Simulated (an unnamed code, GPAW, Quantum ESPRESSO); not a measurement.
# The (100) face of CsCl-type TiAl (slab Ti2Al3): surface electronic structure, part 3 of 8

How far below the vacuum do the levels of the (100) face of CsCl-type TiAl (slab Ti2Al3) lie, and where along the normal do they sit?

unnamed code, Quantum ESPRESSO 7.5 and GPAW 26.7.0; DFT, LDA, plane-wave PAW, default files, scalar-relativistic (the session's first sound run).

So far, work function, upper face (eV): step 3 (relaxing the atoms) 3.52.

### 4. Layer-resolved bands, DOS and potential (continued)

Shapes are the site's partial DOS without matrix elements, which overweights lines from ligand s bands. Intensity against emission energy less the core level's binding energy, zero at the Fermi level; read off at these points; values in % of the unpolarised maximum:

| emission energy less the core level's binding energy (eV) | Al K-beta | Al K-beta, E along x | Al K-beta, E along y | Al K-beta, E along z | Al L2,3 | Ti L-alpha |
| --- | --- | --- | --- | --- | --- | --- |
| -10.50 | 0.646 | 0.656 | 0.656 | 0.624 | 0.533 | 0.226 |
| -10.00 | 0.827 | 0.830 | 0.830 | 0.820 | 0.787 | 0.265 |
| -9.50 | 1.17 | 1.14 | 1.14 | 1.22 | 1.52 | 0.319 |
| -9.00 | 2.01 | 1.89 | 1.89 | 2.23 | 6.65 | 0.411 |
| -8.50 | 3.53 | 3.46 | 3.46 | 3.67 | 13.8 | 0.567 |
| -8.00 | 5.57 | 5.53 | 5.53 | 5.66 | 18.2 | 0.846 |
| -7.50 | 8.68 | 8.08 | 8.08 | 9.89 | 29.1 | 1.41 |
| -7.00 | 11.9 | 11.3 | 11.3 | 13.2 | 37.5 | 2.31 |
| -6.50 | 14.9 | 14.3 | 14.3 | 16.1 | 50.2 | 3.91 |
| -6.00 | 18.3 | 17.3 | 17.3 | 20.3 | 72.4 | 7.04 |
| -5.50 | 21.9 | 20.9 | 20.9 | 24.1 | 97.8 | 12.7 |
| -5.00 | 24.3 | 24.1 | 24.1 | 24.6 | 89.4 | 17.7 |
| -4.50 | 24.9 | 26.5 | 26.5 | 21.7 | 74.9 | 23.6 |
| -4.00 | 24.9 | 29.3 | 29.3 | 16.3 | 41.4 | 19.8 |
| -3.50 | 31.8 | 35.4 | 35.4 | 24.7 | 23.6 | 19.8 |
| -3.00 | 47.3 | 52.1 | 52.1 | 37.7 | 24.2 | 29.8 |
| -2.50 | 61.0 | 65.8 | 65.8 | 51.2 | 14.7 | 39.2 |
| -2.00 | 90.8 | 99.5 | 99.5 | 73.6 | 17.1 | 77.6 |
| -1.68 | 99.9 | 111 | 111 | 77.2 | 15.7 | 96.5 |
| -1.50 | 95.1 | 107 | 107 | 72.2 | 13.6 | 99.5 |
| -1.00 | 53.4 | 63.1 | 63.1 | 33.9 | 5.29 | 84.3 |
| -0.50 | 26.8 | 32.1 | 32.1 | 15.8 | 1.82 | 70.2 |
| 0.00 | 15.8 | 17.7 | 17.7 | 10.3 | 3.81 | 65.1 |
| 0.50 | 5.35 | 5.98 | 5.98 | 3.68 | 0.281 | 7.93 |
| 1.00 | 2.89 | 3.26 | 3.26 | 2.06 | 0.223 | 3.01 |

Window up to 2.5 eV. Shell moments, by row:

```csv
element,shell,occupied states an atom,centre of occupied part (eV),rms width of occupied part (eV),centre up to the window's top (eV),rms width up to the window's top (eV)
Al,3s,1.019,-5.232,1.624,-3.954,2.985
Al,3p,1.976,-2.841,1.835,-1.426,2.483
Ti,4s,0.6068,-5.653,2.445,-4.758,3.198
Ti,4p*,0.1979,-2.612,2.084,-0.2833,2.394
Ti,3d,3.21,-1.887,1.527,-0.2841,1.783
```

Recipe: projected DOS times atomic cross section and asymmetry factor (unpolarised light, 90° from the beam), occupied states only, Fermi edge at 77 K, a Lorentzian width of 0.05 eV growing by 0.03 eV per eV of binding energy, and a resolution of 0.1 eV. Each atom is damped by exp[−depth/(λ cos θ)], θ = 60° from the normal, λ from the universal curve. Curves are cut 10 eV under the photon energy, above any shell that the free atom's threshold puts out of reach, or at the lower edge of the window: 10.8 eV at 21.2 eV, 10.8 eV at 150 eV, 10.8 eV at 1486.7 eV, 10.8 eV at 5414.7 eV and 10.8 eV at 8047.8 eV. A star in tables and legends marks shells that hold the states left over by the projection (1.5 % of the filled ones), a stand-in for orbitals that the files don't project on. Matrix elements of the solid and inelastic losses aren't modelled, nor non-dipole terms, which matter above 3 keV.

Share of each shell in the spectrum's area (%), by photon energy:

| shell | 21.2 eV | 150 eV | 1486.7 eV | 5414.7 eV | 8047.8 eV |
| --- | --- | --- | --- | --- | --- |
| Al 3s | 4.1 | 8.7 | 53.1 | 66.8 | 66.5 |
| Al 3p | 2.2 | 10.1 | 9.7 | 3.3 | 2.2 |
| Ti 4s | 0.8 | 1.3 | 13.5 | 25.9 | 29.1 |
| Ti 3d | 92.7 | 79.7 | 22.8 | 3.5 | 1.8 |

Regions along c: top from 11.3 to 17.1 Å, middle from 9.0 to 11.3 Å.

States with weight above 0.08 nearest the zero at M of the zone, within the window kept, -7.8 to 2.8 eV (levels that the program groups as degenerate share a row):

```
E (eV)  weight, total  weight, top  weight, middle
 -5.11           1.00         0.33            0.35
 -4.17           1.00         0.42            0.16
 -2.81           2.00         0.31            1.37
 -1.73           2.00         0.94            0.11
 -1.50           2.00         0.86            0.27
 -0.69           1.00         0.24            0.53
  0.39           1.00         0.39            0.23
  1.22           1.00         0.47            0.07
  1.33           1.00         0.43            0.13
  1.82           2.00         0.59            0.82
```

States with weight above 0.08 nearest the zero at Γ of the zone, within the window kept, -7.8 to 2.8 eV (levels that the program groups as degenerate share a row):

```csv
E (eV),"weight, total","weight, top","weight, middle"
-3.58,1.00,0.40,0.20
-1.98,1.00,0.36,0.28
-1.35,1.00,0.39,0.22
-0.83,1.00,0.44,0.12
0.38,2.00,0.61,0.78
1.07,1.00,0.43,0.12
1.30,2.00,0.78,0.43
1.37,1.00,0.45,0.09
1.78,1.00,0.44,0.11
1.92,1.00,0.45,0.09
```

States with weight above 0.08 nearest the zero at X of the zone, within the window kept, -7.8 to 2.8 eV (levels that the program groups as degenerate share a row):

| E (eV) | weight, total | weight, top | weight, middle |
| --- | --- | --- | --- |
| -1.67 | 1.00 | 0.34 | 0.31 |
| -1.10 | 1.00 | 0.30 | 0.40 |
| -0.40 | 1.00 | 0.37 | 0.26 |
| -0.36 | 1.00 | 0.42 | 0.16 |
| 0.03 | 1.00 | 0.41 | 0.19 |
| 0.37 | 1.00 | 0.44 | 0.12 |
| 0.77 | 1.00 | 0.46 | 0.08 |
| 0.90 | 1.00 | 0.33 | 0.34 |
| 1.13 | 1.00 | 0.44 | 0.12 |
| 1.69 | 1.00 | 0.38 | 0.23 |

The largest force component on a free atom is 0.003 eV/Å, so the atoms are at rest for these settings too. At the Fermi level the DOS is 5.73 states/eV a cell, and on the broadened curves Ti 3d holds 79 % of the total there.

### 5. Quantum ESPRESSO: self-consistent run

This step: DFT, LDA, plane waves, ultrasoft GBRV pseudopotentials, scalar-relativistic (Quantum ESPRESSO 7.5).

The main run's cell is run in Quantum ESPRESSO, with other potentials, to see which digits hang on the program.

The input, scf.in:

```
&control
  calculation = 'scf'
  prefix = 'pes'
  outdir = './tmp'
  pseudo_dir = './pp'
  tprnfor = .true.
/
&system
  ibrav = 0
  nat = 5
  ntyp = 2
  ecutwfc = 40.0
  ecutrho = 200.0
  occupations = 'smearing'
  nbnd = 25
  smearing = 'fd'
  degauss = 0.00367
/
&electrons
  conv_thr = 5e-09
  mixing_beta = 0.3
  electron_maxstep = 120
  mixing_mode = 'local-TF'
/
ATOMIC_SPECIES
Al 26.9815 al_lda_v1.uspp.F.UPF
Ti 47.8670 ti_lda_v1.4.uspp.F.UPF
CELL_PARAMETERS angstrom
 3.179064000 0.000000000 0.000000000
 0.000000000 3.179064000 0.000000000
 0.000000000 0.000000000 20.358128000
ATOMIC_POSITIONS crystal
Al 0.500000000 0.500000000 0.643861720
Ti 1.000000000 1.000000000 0.574774570
Al 0.500000000 0.500000000 0.500000000
Ti 1.000000000 1.000000000 0.425225430
Al 0.500000000 0.500000000 0.356138280
K_POINTS automatic
12 12 1 0 0 0
```

Launch:

```
OMP_NUM_THREADS=1 mpirun -n 8 pw.x -nk 8 -in scf.in > scf.out
```

Numbers of over 12 decimals in the logs are rounded to 6 here.

What it wrote:

```text
Program PWSCF v.7.5 starts

     This program is part of the open-source Quantum ESPRESSO suite
     for quantum simulation of materials; please cite
         "P. Giannozzi et al., J. Phys.:Condens. Matter 21 395502 (2009);
         "P. Giannozzi et al., J. Phys.:Condens. Matter 29 465901 (2017);
         "P. Giannozzi et al., J. Chem. Phys. 152 154105 (2020);
          URL
     in publications or presentations arising from this work. More details at

     Parallel version (MPI & OpenMP), running on       8 processor cores
     Number of MPI processes:                 8
     Threads/MPI process:                     1

     MPI processes distributed on     1 nodes
     11657 MiB available memory on the printing compute node when the environment starts

     Current dimensions of program PWSCF are:
     Max number of different atomic species (ntypx) = 10
     Max number of k-points (npk) =  40000
     Max angular momentum in pseudopotentials (lmaxx) =  4
     Message from routine setup:
     using ibrav=0 with symmetry is DISCOURAGED, use correct ibrav instead

     K-points division:     npool     =       8
     Subspace diagonalization in iterative solution of the eigenvalue problem:
     a serial algorithm will be used

     G-vector sticks info
     --------------------
     sticks:   dense  smooth     PW     G-vecs:    dense   smooth      PW
     Sum         577     465    145                66357    47347    8311

     Using Slab Decomposition

     bravais-lattice index     =            0
     lattice parameter (alat)  =       6.0076  a.u.
     unit-cell volume          =    1388.4588 (a.u.)^3
     number of atoms/cell      =            5
     number of atomic types    =            2
     number of electrons       =        33.00
     number of Kohn-Sham states=           25
     kinetic-energy cutoff     =      40.0000  Ry
     charge density cutoff     =     200.0000  Ry
     scf convergence threshold =      5.0E-09
     mixing beta               =       0.3000
     number of iterations used =            8  local-TF  mixing
     Exchange-correlation=  SLA  PZ   NOGX NOGC
                           (   1   1   0   0   0   0   0)

     celldm(1)=   6.007560  celldm(2)=   0.000000  celldm(3)=   0.000000
     celldm(4)=   0.000000  celldm(5)=   0.000000  celldm(6)=   0.000000

     crystal axes: (cart. coord. in units of alat)
               a(1) = (   1.000000   0.000000   0.000000 )
               a(2) = (   0.000000   1.000000   0.000000 )
               a(3) = (   0.000000   0.000000   6.403812 )

     reciprocal axes: (cart. coord. in units 2 pi/alat)
               b(1) = (  1.000000  0.000000  0.000000 )
               b(2) = (  0.000000  1.000000  0.000000 )
               b(3) = (  0.000000  0.000000  0.156157 )

     PseudoPot. # 1 for Al read from file:
     ./pp/al_lda_v1.uspp.F.UPF
     Pseudo is Ultrasoft + core correction, Zval =  3.0
     Generated by new atomic code, or converted to UPF format
     Using radial grid of  893 points,  3 beta functions with:
                l(1) =   0
                l(2) =   1
                l(3) =   2
     Q(r) pseudized with  8 coefficients,  rinner =    0.900   0.900   0.900
                                                       0.900   0.900

     PseudoPot. # 2 for Ti read from file:
     ./pp/ti_lda_v1.4.uspp.F.UPF
     Pseudo is Ultrasoft + core correction, Zval = 12.0
     Generated by new atomic code, or converted to UPF format
     Using radial grid of  851 points,  6 beta functions with:
                l(1) =   0
                l(2) =   0
                l(3) =   1
                l(4) =   1
                l(5) =   2
                l(6) =   2
     Q(r) pseudized with  6 coefficients,  rinner =    1.000   1.000   1.000
                                                       1.000   1.000

     atomic species   valence    mass     pseudopotential
     Al                3.00    26.98150     Al( 1.00)
     Ti               12.00    47.86700     Ti( 1.00)

     16 Sym. Ops., with inversion, found

   Cartesian axes

     site n.     atom                  positions (alat units)
         1        Al     tau(   1) = (   0.5000000   0.5000000   4.1231694  )
         2        Ti     tau(   2) = (   1.0000000   1.0000000   3.6807483  )
         3        Al     tau(   3) = (   0.5000000   0.5000000   3.2019060  )
         4        Ti     tau(   4) = (   1.0000000   1.0000000   2.7230637  )
         5        Al     tau(   5) = (   0.5000000   0.5000000   2.2806426  )

     number of k points=    28  Fermi-Dirac smearing, width (Ry)=  0.0037
                       cart. coord. in units 2pi/alat
        k(    1) = (   0.0000000   0.0000000   0.0000000), wk =   0.0138889
        k(    2) = (   0.0000000   0.0833333   0.0000000), wk =   0.0555556
        k(    3) = (   0.0000000   0.1666667   0.0000000), wk =   0.0555556
        k(    4) = (   0.0000000   0.2500000   0.0000000), wk =   0.0555556
        k(    5) = (   0.0000000   0.3333333   0.0000000), wk =   0.0555556
        k(    6) = (   0.0000000   0.4166667   0.0000000), wk =   0.0555556
        k(    7) = (   0.0000000  -0.5000000   0.0000000), wk =   0.0277778
        k(    8) = (   0.0833333   0.0833333   0.0000000), wk =   0.0555556
        k(    9) = (   0.0833333   0.1666667   0.0000000), wk =   0.1111111
        k(   10) = (   0.0833333   0.2500000   0.0000000), wk =   0.1111111
        k(   11) = (   0.0833333   0.3333333   0.0000000), wk =   0.1111111
        k(   12) = (   0.0833333   0.4166667   0.0000000), wk =   0.1111111
        k(   13) = (   0.0833333  -0.5000000   0.0000000), wk =   0.0555556
        k(   14) = (   0.1666667   0.1666667   0.0000000), wk =   0.0555556
        k(   15) = (   0.1666667   0.2500000   0.0000000), wk =   0.1111111
        k(   16) = (   0.1666667   0.3333333   0.0000000), wk =   0.1111111
[...]
k(   21) = (   0.2500000   0.4166667   0.0000000), wk =   0.1111111
        k(   22) = (   0.2500000  -0.5000000   0.0000000), wk =   0.0555556
        k(   23) = (   0.3333333   0.3333333   0.0000000), wk =   0.0555556
        k(   24) = (   0.3333333   0.4166667   0.0000000), wk =   0.1111111
        k(   25) = (   0.3333333  -0.5000000   0.0000000), wk =   0.0555556
        k(   26) = (   0.4166667   0.4166667   0.0000000), wk =   0.0555556
        k(   27) = (   0.4166667  -0.5000000   0.0000000), wk =   0.0555556
        k(   28) = (  -0.5000000  -0.5000000   0.0000000), wk =   0.0138889

     Dense  grid:    66357 G-vectors     FFT dimensions: (  27,  27, 180)

[...]
negative rho (up, down):  2.858E-03 0.000E+00

     total energy              =    -258.39639879 Ry
     estimated scf accuracy    <       0.00000397 Ry

     iteration # 18     ecut=    40.00 Ry     beta= 0.30
     Davidson diagonalization with overlap
     ethr =  2.12E-09,  avg # of iterations =  3.5

     negative rho (up, down):  2.859E-03 0.000E+00

     total energy              =    -258.39639854 Ry
     estimated scf accuracy    <       0.00000096 Ry

     iteration # 19     ecut=    40.00 Ry     beta= 0.30
     Davidson diagonalization with overlap
     ethr =  2.12E-09,  avg # of iterations =  4.0

     negative rho (up, down):  2.863E-03 0.000E+00

     total energy              =    -258.39639878 Ry
     estimated scf accuracy    <       0.00000007 Ry

     iteration # 20     ecut=    40.00 Ry     beta= 0.30
     Davidson diagonalization with overlap
     ethr =  2.11E-10,  avg # of iterations =  2.0

     negative rho (up, down):  2.866E-03 0.000E+00

     total energy              =    -258.39639878 Ry
     estimated scf accuracy    <          7.3E-09 Ry

     iteration # 21     ecut=    40.00 Ry     beta= 0.30
     Davidson diagonalization with overlap
     ethr =  2.21E-11,  avg # of iterations =  4.1

     negative rho (up, down):  2.867E-03 0.000E+00

     total energy              =    -258.39639878 Ry
     estimated scf accuracy    <       0.00000001 Ry

     iteration # 22     ecut=    40.00 Ry     beta= 0.30
     Davidson diagonalization with overlap
     ethr =  2.21E-11,  avg # of iterations =  3.2

     negative rho (up, down):  2.864E-03 0.000E+00

     End of self-consistent calculation

          k = 0.0000 0.0000 0.0000 (  5901 PWs)   bands (ev):

   -54.1812 -54.1679 -30.8827 -30.7499 -30.6983 -30.6983 -30.6854 -30.6854
    -7.0403  -5.7115  -3.8777  -1.6345  -0.0189   0.6191   1.1299   2.3331
     2.3331   3.0320   3.2602   3.2602   3.3309   3.7447   3.8808   4.9810
     5.4191

          k = 0.0000 0.0833 0.0000 (  5900 PWs)   bands (ev):

   -54.1802 -54.1668 -30.8811 -30.7487 -30.7107 -30.6974 -30.6971 -30.6843
    -6.9299  -5.6072  -3.8143  -1.5377   0.0407   0.5874   1.1294   2.1332
     2.3631   3.0250   3.1546   3.2692   3.4627   3.5503   3.7531   5.0776
     5.4809

          k = 0.0000 0.1667 0.0000 (  5908 PWs)   bands (ev):

   -54.1772 -54.1640 -30.8766 -30.7454 -30.7446 -30.7299 -30.6940 -30.6812
    -6.6037  -5.3001  -3.6303  -1.2535   0.1831   0.4226   1.0535   1.7476
     2.4448   2.6701   3.1310   3.2262   3.3384   3.5177   3.5819   5.2146
     5.4240

          k = 0.0000 0.2500 0.0000 (  5898 PWs)   bands (ev):

   -54.1732 -54.1600 -30.8705 -30.7907 -30.7747 -30.7404 -30.6897 -30.6771
    -6.0768  -4.8070  -3.3466  -0.8020  -0.2114   0.5210   0.6969   1.3634
     2.3715   2.5218   2.7337   2.9371   3.3775   3.5010   3.6121   4.7859
     5.2473

          k = 0.0000 0.3333 0.0000 (  5910 PWs)   bands (ev):

   -54.1691 -54.1560 -30.8644 -30.8364 -30.8187 -30.7358 -30.6855 -30.6729
    -5.3762  -4.1605  -3.0083  -1.0982  -0.2607   0.0224   0.6830   1.1210
     2.1446   2.2874   2.6208   2.7384   3.2106   3.4636   3.5691   4.7814
     4.9334

          k = 0.0000 0.4167 0.0000 (  5910 PWs)   bands (ev):

   -54.1662 -54.1532 -30.8697 -30.8598 -30.8507 -30.7324 -30.6823 -30.6699
[...]
4.9053

          k = 0.0000-0.5000 0.0000 (  5900 PWs)   bands (ev):

[...]
4.9718

          k = 0.0833 0.0833 0.0000 (  5901 PWs)   bands (ev):

[...]
5.5528

          k = 0.0833 0.1667 0.0000 (  5919 PWs)   bands (ev):

[...]
5.5647

          k = 0.0833 0.2500 0.0000 (  5897 PWs)   bands (ev):

[...]
5.4063

          k = 0.0833 0.3333 0.0000 (  5913 PWs)   bands (ev):

[...]
5.0227

          k = 0.0833 0.4167 0.0000 (  5924 PWs)   bands (ev):

[...]
4.9355

          k = 0.0833-0.5000 0.0000 (  5906 PWs)   bands (ev):

[...]
4.9781

          k = 0.1667 0.1667 0.0000 (  5923 PWs)   bands (ev):

[...]
5.7338

          k = 0.1667 0.2500 0.0000 (  5924 PWs)   bands (ev):

[...]
5.7648

          k = 0.1667 0.3333 0.0000 (  5909 PWs)   bands (ev):

[...]
5.2375

          k = 0.1667 0.4167 0.0000 (  5922 PWs)   bands (ev):

[...]
k = 0.1667-0.5000 0.0000 (  5956 PWs)   bands (ev):

[...]
k = 0.2500 0.2500 0.0000 (  5943 PWs)   bands (ev):

[...]
k = 0.2500 0.3333 0.0000 (  5950 PWs)   bands (ev):

[...]
k = 0.2500 0.4167 0.0000 (  5962 PWs)   bands (ev):

[...]
5.1382

          k = 0.2500-0.5000 0.0000 (  5968 PWs)   bands (ev):

[...]
4.9879

          k = 0.3333 0.3333 0.0000 (  5972 PWs)   bands (ev):

[...]
5.5306

          k = 0.3333 0.4167 0.0000 (  5980 PWs)   bands (ev):

[...]
5.2120

          k = 0.3333-0.5000 0.0000 (  5980 PWs)   bands (ev):

[...]
5.0001

          k = 0.4167 0.4167 0.0000 (  5972 PWs)   bands (ev):

[...]
-3.3642  -2.3646  -1.2151  -0.7467  -0.2672  -0.0621   0.3230   0.4898
     1.7631   2.8442   3.0866   3.2784   3.4718   3.4800   4.6060   4.7989
     5.1078

          k = 0.4167-0.5000 0.0000 (  5976 PWs)   bands (ev):

   -54.1505 -54.1378 -30.8565 -30.8432 -30.8390 -30.8377 -30.8261 -30.7149
    -3.2441  -2.2800  -1.0085  -0.9215   0.0635   0.1171   0.1766   0.4118
     1.6036   2.6314   3.1998   3.2546   3.5090   3.7439   4.7434   4.9598
     5.0550

          k =-0.5000-0.5000 0.0000 (  5968 PWs)   bands (ev):

   -54.1495 -54.1368 -30.8547 -30.8547 -30.8373 -30.8373 -30.8363 -30.7138
    -3.1736  -2.2373  -0.8775  -0.8775   0.2170   0.2170   0.4464   0.4464
     1.2840   2.3120   3.1494   3.3020   3.7962   3.7962   4.8230   4.8694
     5.5586

     the Fermi energy is     1.9595 ev

!    total energy              =    -258.39639879 Ry
     estimated scf accuracy    <          2.0E-10 Ry
     smearing contrib. (-TS)   =      -0.00368624 Ry
     internal energy E=F+TS    =    -258.39271255 Ry

     The total energy is F=E-TS. E is the sum of the following terms:
     one-electron contribution =   -1241.32075907 Ry
     hartree contribution      =     621.29309038 Ry
     xc contribution           =     -48.44676898 Ry
     ewald contribution        =     410.08172513 Ry

     convergence has been achieved in  22 iterations

     negative rho (up, down):  2.864E-03 0.000E+00

     Forces acting on atoms (cartesian axes, Ry/au):

     atom    1 type  1   force =     0.00000000    0.00000000    0.00009023
     atom    2 type  2   force =     0.00000000    0.00000000   -0.00026356
     atom    3 type  1   force =     0.00000000    0.00000000    0.00000000
     atom    4 type  2   force =     0.00000000    0.00000000    0.00026356
     atom    5 type  1   force =     0.00000000    0.00000000   -0.00009023

     Total force =     0.000394     Total SCF correction =     0.000007

     XML data file, charge density, pseudopotentials, collected wavefunctions

     Called by init_run:

     Called by electrons:

     Called by c_bands:

     Called by *egterg:

     Called by h_psi:

     General routines

     Parallel routines

=------------------------------------------------------------------------------=
   JOB DONE.
=------------------------------------------------------------------------------=
```

This step gave:

* free energy: -3515.6621 eV
* Fermi energy: 1.960 eV

[end of part 3 of 8]

[Logs are printed without paths, hosts, clocks, repeated set-up lines and the standing remarks that a program may print on its own settings, such as how far it seeks lower states.]

[Hosts, paths, dates, database ids (printed as entryN), source tags and the programs' standing remarks are cut or masked in the printed files.]

[Maps of the electrostatic potential energy from the unnamed code leave out the sawtooth potential of an applied field or a dipole correction, so their vacuum need not be flat; work functions include it.]
